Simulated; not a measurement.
Planning a GW calculation on SnS2 (P-3m1).

```
Sn S
1.0
     3.64560    0.00000    0.00000
    -1.82280    3.15718    0.00000
     0.00000    0.00000    5.89340
Sn S
1 2
Cartesian
  0.0000 0.0000 0.0000
  0.0000 2.1048 1.4866
  1.8228 1.0524 4.4068
```

Geometry: measured lattice cell, ions relaxed with PBE; the structure entry is the Materials Project's. The runs that relaxed it are not among those shown. PAW set soft_2, made with PBE.

Runs so far (start PBE, default PAW files, 6×6×4 mesh). Times are wall times on 1 × NVIDIA H100 80GB HBM3 (shared by 6 runs) with 3 threads of AMD EPYC 7R13 (Zen 3), shared host, good to a factor of about two.

| bands summed | cutoff (eV) | gap on the mesh (eV) | time |
| --- | --- | --- | --- |
| 84 | 60 | 2.215 | 21 s |
| 215 | 120 | 2.252 | 32 s |

**Question.** What should the next rung give, with 448 bands and screening to 200 eV, and where is the limit?

The error falls about as one over the bands when the cutoff rises with them. A line through the two highest rungs given predicts 2.264 eV; the run gave 2.251 eV, a miss of 0.013 eV, so the law fails here: the steps don't follow it yet. The two highest rungs put the limit near 2.251 eV, the pair below near 2.276 eV; neither can be trusted until a further rung is run.

Gaps are over the mesh's points; an edge off the mesh would be missed. Limits: not at the basis limit; no spin-orbit coupling.

[Paths, hosts, dates, memory and timing lines, banners, echoed tables and standing remarks are left out of the program output.]

[Logs are printed without paths, hosts, clocks, repeated set-up lines and the standing remarks that a program may print on its own settings, such as how far it seeks lower states.]

[Runs of the session that timed out or met a known fault of the program may be left out.]

[Cells called generated may have been cut or substituted from an entry of the Crystallography Open Database or the Materials Project.]

[Hosts, paths, dates, database ids (printed as entryN), source tags and the programs' standing remarks are cut or masked in the printed files.]
